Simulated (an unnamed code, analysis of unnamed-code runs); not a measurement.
# A defect in a sheet: V_Al-H2 in monolayer AlClO, part 3 of 3

Question: what does V_Al-H2 cost in monolayer AlClO, which spin state does it take, and where do its states lie against the vacuum level? Model: a cell of 96 host atoms with 1 Al taken out and 2 H put in, with vacuum above and below.

unnamed code; plane-wave PAW DFT, PBEsol; supercells relaxed in a periodic cell with vacuum, the primitive cell and the final single points with the Coulomb interaction cut along the normal.

So far. Step 4 (Band edges against the vacuum level): The band edges were searched for over the zone, on the density of this mesh. The valence top lies 7.84 eV and the conduction bottom 1.95 eV below the vacuum level: a gap of 5.89 eV. Step 5 (Relaxing the neutral defect): With the common shift of the atoms taken out, the largest displacement is 0.78 Å, and the sheet with its defect is 0.07 Å thicker than the perfect one.

## Step 6: Energies and states on the vacuum scale

Level of this step: plane-wave PAW DFT, PBEsol, Coulomb cut-off along the normal; single point of a defect in a monolayer on the structure relaxed with PBEsol (unnamed code).

Single points with the cut-off give energies without the images along the normal, and levels against the vacuum; the images in the plane remain.

The cell differs from the one that the last finished run ended in (c 19.000 → 37.000 Å).

Contents of q0_M1.point.pbesol/input.yaml:

```yaml
crystal:
  lattice:
    - [14.54964073, 0.0, 0.0]
    - [0.0, 12.5550175, 0.0]
    - [0.0, 0.0, 37.0]
  atoms:
    - { symbol: Al, position: [-3.293e-05, 9.39e-05, 0.52175927] }
    - { symbol: Al, position: [0.12480887, 0.12484295, 0.47706493] }
[... 38 atom lines left out ...]
    - { symbol: O, position: [0.37287822, 0.50004058, 0.51144808] }
[... 18 atom lines left out ...]
    - { symbol: O, position: [0.49995718, 0.35875076, 0.4862481] }
[... 3 atom lines left out ...]
    - { symbol: O, position: [0.62704139, 0.50005004, 0.51146506] }
    - { symbol: O, position: [0.49996274, 0.64142536, 0.48631767] }
[... 30 atom lines left out ...]
    - { symbol: H, position: [0.41723067, 0.49960628, 0.53162088] }
    - { symbol: H, position: [0.58275451, 0.49972281, 0.53166125] }
  periodic: [true, true, false]
basis:
  ecutwfc: 420
  xc_grid: 2
hamiltonian:
  xc: pbesol
kpoints:
  mp_grid: { grid: [1, 1, 1] }
magnetization:
  spin_polarized: true
  initial_magnetization: 1
  spin_locking: { lock_magnetization: hard }
scf:
  occupations: { method: fixed }
  max_iter: 60
output:
  forces: true
  eigenvalues: true
  eigenstates: { localisation: true }
  populations: true
  band_densities: [{ bands: [v1, v1] }, { bands: [c1, c1] }]
  write_density: true
  write_potential: true
  volumetric_format: npy
checkpoint:
  write: "../q0_M1.point.pbesol.run"
  compress: false
  write_wavefunctions: false
  write_every: 100000
```

On the command line:

```console
> dft run input.yaml --threads 4 --pin off --max-ram 10362MiB --backend cpu --events-out ev --progress --plain --runs-dir out
```

Numbers of over 12 decimals in the logs are rounded to 6 here.

Output:

```text
[...]
Crystal: 97 atoms, lattice volume = 6758.827 Å³
Basis set: ecut = 420 eV, 132107 PW (Γ), exchange–correlation on 200×180×500 points (8 copies of the dense FFT grid, shifted against one another)
Bands: 353, of which v1, the nominal top of the filled ones, is band 256 counted from 1 (255 counted from 0)
Symmetry: 1 space group operations
[...]
k-points: 1
[...]
Starting moments: Σ|m| = 1 μB on 97 of 97 sites
[...]
SCF iter   1: F=—  HF=-68380.657872 eV  |F-HF|=—  |Δ(HF+E_count)|=         —  Δρ=2.47e-2 (↑2.43e-2 ↓2.47e-2)  dr2=1.71e2  dr2_m=1.47e-1  M=1.000 μB ∫|m|=1.034 μB  β_m=0.30  ethr=3.10e-3  ⟨swp⟩=8.0  Hψ=3794  notcnv=0  defer=186
[...]
SCF iter  15: F=-68328.356682 eV  HF=-68328.356682 eV  |F-HF|=1.16e-10  |Δ(HF+E_count)|=   6.23e-9  Δρ=1.31e-7 (↑7.60e-8 ↓1.31e-7)  dr2=1.43e-9  dr2_m=4.42e-10  M=1.000 μB ∫|m|=1.080 μB  ethr=1.00e-12  ⟨swp⟩=10.5  Hψ=4698  notcnv=0
SCF 1 converged in 15 iterations: F = -68328.356682 eV  dr2 = 1.43e-9
[...]
SCF converged after 15 iterations
[...]
Magnetization: 1.0000 μB (256.0000 up, 255.0000 down)
Absolute magnetization: 1.0800 μB (∫|ρ↑−ρ↓|, with the PAW one-centre terms)
[...]
Per-site moments (μB) at R_I (Å): [(-8.202671199160809e-8, 0.767013), (-1.4653131572099627e-6, 0.768777), (8.475285403951637e-5, 0.947817), [... 94 left out ...]
Free energy (F): -68328.356682 eV
[...]
Internal energy: -68328.356682 eV  (E = F + TS)
E sigma→0 (E₀):  -68328.356682 eV
Fermi energy:    -7.808070 (↑ -7.809959, ↓ -7.808070) eV
[...]
--- Forces (eV/Å), atoms counted from 1 ---
  atom   1  Al    -0.00014329     0.00076869     0.00205845
  atom   2  Al     0.00107788     0.00194482    -0.00149796
  [... 30 atoms left out ...]
  atom  33  Cl     0.00031330    -0.00286175     0.00030304
  [... 5 atoms left out ...]
  atom  39  Cl    -0.00019351     0.00168916     0.00018409
  [... 1 atom left out ...]
  atom  41  O     -0.00162886    -0.00190514     0.00012285
  [... 14 atoms left out ...]
  atom  56  Al     0.00094986    -0.00113958    -0.00014715
  [... 3 atoms left out ...]
  atom  60  O     -0.00098179     0.00064854     0.00161905
  atom  61  Al     0.00019207     0.00067199    -0.00011080
  [... 2 atoms left out ...]
  atom  64  O      0.00508374    -0.00013024     0.00280941
  atom  65  O      0.00073697    -0.00080441     0.00091513
  [... 30 atoms left out ...]
  atom  96  H      0.00499676     0.00165233     0.00321243
  atom  97  H     -0.00674633     0.00042625     0.00158881
  max |Σ_I F_I| component: 1.77e-5 eV/Å
--- Band table (eV) ---
[...]
° read free of the cell's end (the report's vacuum.weakly_bound_levels)
  °? not known for the slab's own: over its row's bound_up_to_ev there, or no deeper under its free states than its continued_xc_part_ev in size
--- Löwdin populations: 97 sites ---
  site symbol       q [e]    m [muB]
     0     Al      1.8812    -0.0000
     1     Al      1.8797    -0.0000
  [... 30 atoms left out ...]
    32     Cl      7.1808     0.3167
  [... 5 atoms left out ...]
    38     Cl      7.1772     0.3239
  [... 1 atom left out ...]
    40      O      6.6787    -0.0011
  [... 14 atoms left out ...]
    55     Al      1.8784    -0.0006
  [... 3 atoms left out ...]
    59      O      6.8442     0.0208
    60     Al      1.8783    -0.0006
  [... 2 atoms left out ...]
    63      O      6.6787    -0.0011
    64      O      6.8439     0.0216
  [... 30 atoms left out ...]
    95      H      0.6102    -0.0020
    96      H      0.6102    -0.0020
  spilling = 0.008236 (of n_electrons = 511.000000)
--- Band densities, each state counted as filled ---
  window                                       electrons  max residual (eV)  cut levels
  bands: [v1, v1]                    1.000000 + 1.000000             1.8e-4           0
  bands: [c1, c1]                    1.000000 + 1.000000             2.3e-4           0
```

Elapsed: 5.5 min, on 4 threads of Arm Neoverse V1, shared host; peak memory 7.8 GiB; 22 min of CPU time.

With the cut-off the largest force on the relaxed structure is 0.010 eV/Å, so the structure stays at rest.

States next to the filling edge at the first k-point, on the run's own zero (eigenstates.tsv). The participation number counts the atoms that a state is spread over, of 97; bands count from 0.

```
spin  band  energy (eV)  occupation  participation  largest share on  share
down   249       -8.011        1.00           13.0              Cl34   0.12
down   250       -7.999        1.00           12.9              Cl58   0.11
down   251       -7.968        1.00            8.9               O65   0.20
down   252       -7.870        1.00           13.6               O60   0.14
down   253       -7.856        1.00           17.1              Cl39   0.07
down   254       -7.808        1.00           16.8              Cl58   0.08
down   255       -7.600        0.00            4.8              Cl39   0.29
down   256       -1.948        0.00           89.9              Cl27   0.02
down   257       -1.010        0.00           21.4              Al49   0.10
down   258       -0.987        0.00           73.5              Cl16   0.02
down   259       -0.976        0.00           27.7              Cl16   0.05
  up   250       -8.023        1.00            9.4               O60   0.19
  up   251       -8.018        1.00           12.7              Cl46   0.12
  up   252       -8.002        1.00           13.1              Cl58   0.11
  up   253       -7.881        1.00           16.7              Cl74   0.08
  up   254       -7.874        1.00           12.6               O60   0.14
  up   255       -7.810        1.00           16.9              Cl58   0.08
  up   256       -1.953        0.00           89.9              Cl27   0.02
  up   257       -1.063        0.00           15.1              Al49   0.13
  up   258       -0.990        0.00           71.1              Cl16   0.02
  up   259       -0.976        0.00           27.8              Cl16   0.05
  up   260       -0.943        0.00           25.0              Al19   0.08
```

Under PBEsol at the zone centre alone, the highest filled state is spin down, spread over 17 of 97 atoms, and the lowest empty one, 0.21 eV above it, is spin down, spread over 5 of 97 atoms.

Valence electrons by atom (Löwdin), nearest atoms first, with the excess over far atoms of the same element, which can also hold differences between inequivalent host sites (the log counts sites from 0):

```
atom  distance from the centre (Å)  electrons  excess
 H96                          1.36      0.610       -
 H97                          1.36      0.610       -
 O64                          1.85      6.679  -0.128
 O41                          1.85      6.679  -0.128
 O60                          2.06      6.844   0.038
 O65                          2.06      6.844   0.037
Cl33                          2.58      7.181   0.002
Cl39                          2.59      7.177  -0.002
```

The largest moments in the atoms' spheres: Cl39 0.24, Cl33 0.24, Cl45 0.13, Cl27 0.12, O65 0.02, O60 0.02 μB.

Spin density in the ca plane at fractional y = 0.500, through the centre, with atoms of Al and Cl and O and H within 0.45 Å of it.

Values in units of 1e-3 e/Å³, 13 rows by 16 columns, each cell a mean:
```
 0.0  0.0  0.0  0.0  0.0  0.0  0.0  0.0  0.0  0.0  0.0  0.0  0.0  0.0  0.0  0.0
 0.0  0.0  0.0  0.0  0.0  0.0  0.0  0.0  0.0  0.0  0.0  0.0  0.0  0.0  0.0  0.0
 0.0  0.0  0.0  0.0  0.0  0.0  0.0  0.0  0.0  0.0  0.0  0.0  0.0  0.0  0.0  0.0
 0.0  0.0  0.0  0.0  0.0  0.0  0.0  0.0  0.0  0.0  0.0  0.0  0.0  0.0  0.0  0.0
 0.0  0.0  0.0  0.0  0.0  0.0  0.0 -0.4 -0.7 -0.1 -0.1  0.0  0.0  0.0  0.0  0.0
 0.0  0.0  0.0  0.0  0.0  0.0  0.0 -0.1 -0.6 -1.0 -0.4 -0.1  0.0  0.0  0.0  0.0
 0.0  0.0  0.0  0.0  0.0  0.0  0.0 -0.1 -0.6 -1.4 -0.6 -0.2  0.0  0.0  0.0  0.0
 0.0  0.0  0.0  0.0  0.0  0.0  0.0 -0.2 -0.8 -0.8 -0.4 -0.1  0.0  0.0  0.0  0.0
 0.0  0.0  0.0  0.0  0.0  0.0  0.0 -0.3 -0.3  0.0  0.0  0.0  0.0  0.0  0.0  0.0
 0.0  0.0  0.0  0.0  0.0  0.0  0.0  0.0  0.0  0.0  0.0  0.0  0.0  0.0  0.0  0.0
 0.0  0.0  0.0  0.0  0.0  0.0  0.0  0.0  0.0  0.0  0.0  0.0  0.0  0.0  0.0  0.0
 0.0  0.0  0.0  0.0  0.0  0.0  0.0  0.0  0.0  0.0  0.0  0.0  0.0  0.0  0.0  0.0
 0.0  0.0  0.0  0.0  0.0  0.0  0.0  0.0  0.0  0.0  0.0  0.0  0.0  0.0  0.0  0.0
```
Columns run along c (16.0 Å, from fractional 0.30 to 0.73 of the cell), rows up along a (14.5 Å). Atoms in or near the plane, at fractional coordinates: Al at (0.52, 0.00), Cl at (0.43, 0.13), O at (0.51, 0.12), Al at (0.52, 0.25), Cl at (0.43, 0.38), O at (0.51, 0.37), Cl at (0.43, 0.62), O at (0.51, 0.63), Al at (0.52, 0.75), Cl at (0.43, 0.87), O at (0.51, 0.88), H at (0.53, 0.42), H at (0.53, 0.58).

Valence density in the ca plane at fractional y = 0.500, through the centre, with atoms of Al and Cl and O and H within 0.45 Å of it. It is the smooth field of the valence electrons, not physical close to the nuclei.

Ten steps, logarithmic in the rise over the least value, from '0' (0.0 e/Å³) to '9' (5.6 e/Å³), each cell a mean:
```
00000000000112221112222222221100000000000000
00000000001356653223566532111000000000000000
00000000012576675335899741000000000000000000
00000000012577765334798642100000000000000000
00000000001245543212344322211000000000000000
00000000000011111112221123322100000000000000
00000000000112221112222222221100000000000000
00000000001356654222466532111000000000000000
00000000002576676434799852100000000000000000
00000000002467675324689863100000000000000000
00000000001245543211234542111000000000000000
00000000000011111000011111121100000000000000
00000000000122221111111221111100000000000000
00000000001356654222456653110000000000000000
00000000002576676434799863100000000000000000
00000000002467775324699742100000000000000000
00000000001234543212355432211000000000000000
00000000000011111112221122322100000000000000
00000000000122221112222222222100000000000000
00000000001356653223466432111000000000000000
00000000012576675335899742000000000000000000
00000000012567765334799641100000000000000000
00000000001245442112455432211000000000000000
00000000000011111112221123322100000000000000
```
Columns run along c (16.0 Å, from fractional 0.30 to 0.73 of the cell), rows up along a (14.5 Å). Atoms in or near the plane, at fractional coordinates: Al at (0.52, 0.00), Cl at (0.43, 0.13), O at (0.51, 0.12), Al at (0.52, 0.25), Cl at (0.43, 0.38), O at (0.51, 0.37), Cl at (0.43, 0.62), O at (0.51, 0.63), Al at (0.52, 0.75), Cl at (0.43, 0.87), O at (0.51, 0.88), H at (0.53, 0.42), H at (0.53, 0.58).

Electrostatic potential energy in the ca plane at fractional y = 0.500, through the centre, with atoms of Al and Cl and O and H within 0.45 Å of it. With pseudopotentials it is smooth inside the atoms' cores, unlike the true potential.

Values in eV, 13 rows by 16 columns, each cell a mean:
```
  0   0   0   0  -4  -6  -3 -13 -18  -7  -1   0   0   0   0   0
  0   0   0  -1 -30 -36  -6 -28 -23  -2   0   0   0   0   0   0
  0   0   0   0  -7  -9  -3 -13 -18  -8  -1   0   0   0   0   0
  0   0   0   0  -1  -2  -3 -13 -18 -10  -2   0   0   0   0   0
  0   0   0  -1 -23 -33  -6 -22 -25  -4  -1   0   0   0   0   0
  0   0   0   0 -12 -19  -4  -9 -24  -7  -1   0   0   0   0   0
  0   0   0   0   0  -1  -1  -1  -4  -3  -1   0   0   0   0   0
  0   0   0   0 -17 -26  -5 -13 -29  -7  -1   0   0   0   0   0
  0   0   0  -1 -18 -27  -5 -19 -22  -4  -1   0   0   0   0   0
  0   0   0   0   0  -1  -2 -15 -18 -11  -2   0   0   0   0   0
  0   0   0   0 -12 -15  -4 -14 -19  -6  -1   0   0   0   0   0
  0   0   0  -1 -27 -33  -6 -26 -22  -2   0   0   0   0   0   0
  0   0   0   0  -2  -3  -3 -13 -18  -9  -1   0   0   0   0   0
```
Columns run along c (16.0 Å, from fractional 0.30 to 0.73 of the cell; values clipped at the 3rd and 97th percentile), rows up along a (14.5 Å). Atoms in or near the plane, at fractional coordinates: Al at (0.52, 0.00), Cl at (0.43, 0.13), O at (0.51, 0.12), Al at (0.52, 0.25), Cl at (0.43, 0.38), O at (0.51, 0.37), Cl at (0.43, 0.62), O at (0.51, 0.63), Al at (0.52, 0.75), Cl at (0.43, 0.87), O at (0.51, 0.88), H at (0.53, 0.42), H at (0.53, 0.58).

Formation energy from total energies, with Al (fcc) and H (H2 molecule) as references:

```
total moment (μB)  formation energy (eV)
                1                   5.03
```

## Step 7: Outcome

```json
{
 "valence top of the perfect sheet below vacuum": "7.84 eV",
 "gap of the perfect sheet (PBEsol)": "5.89 eV",
 "largest displacement, common shift taken out": "0.78 Å",
 "atoms nearest to the centre": "H 1.36, H 1.36, O 1.85, O 1.85, O 2.06, O 2.06 Å",
 "formation energy, elements as references (PBEsol)": "5.03 eV",
 "moment of the lowest state among those obtained": "1 μB"
}
```

In words: Under PBEsol the neutral defect costs 5.03 eV against the perfect sheet and the elements' reference phases, with the moment held at 1 μB, the only one obtained. Limits: the images lie 12.6 Å apart in the plane; semilocal functionals make the gap too small and spread bound carriers; Kohn–Sham levels are not transition levels, and excitons, strong in sheets, are left out; a free-standing sheet, no substrate.

[Logs are printed without paths, hosts, clocks, repeated set-up lines and the standing remarks that a program may print on its own settings, such as how far it seeks lower states.]

[Hosts, paths, dates, database ids (printed as entryN), source tags and the programs' standing remarks are cut or masked in the printed files.]

[Maps of the electrostatic potential energy from the unnamed code leave out the sawtooth potential of an applied field or a dipole correction, so their vacuum need not be flat.]
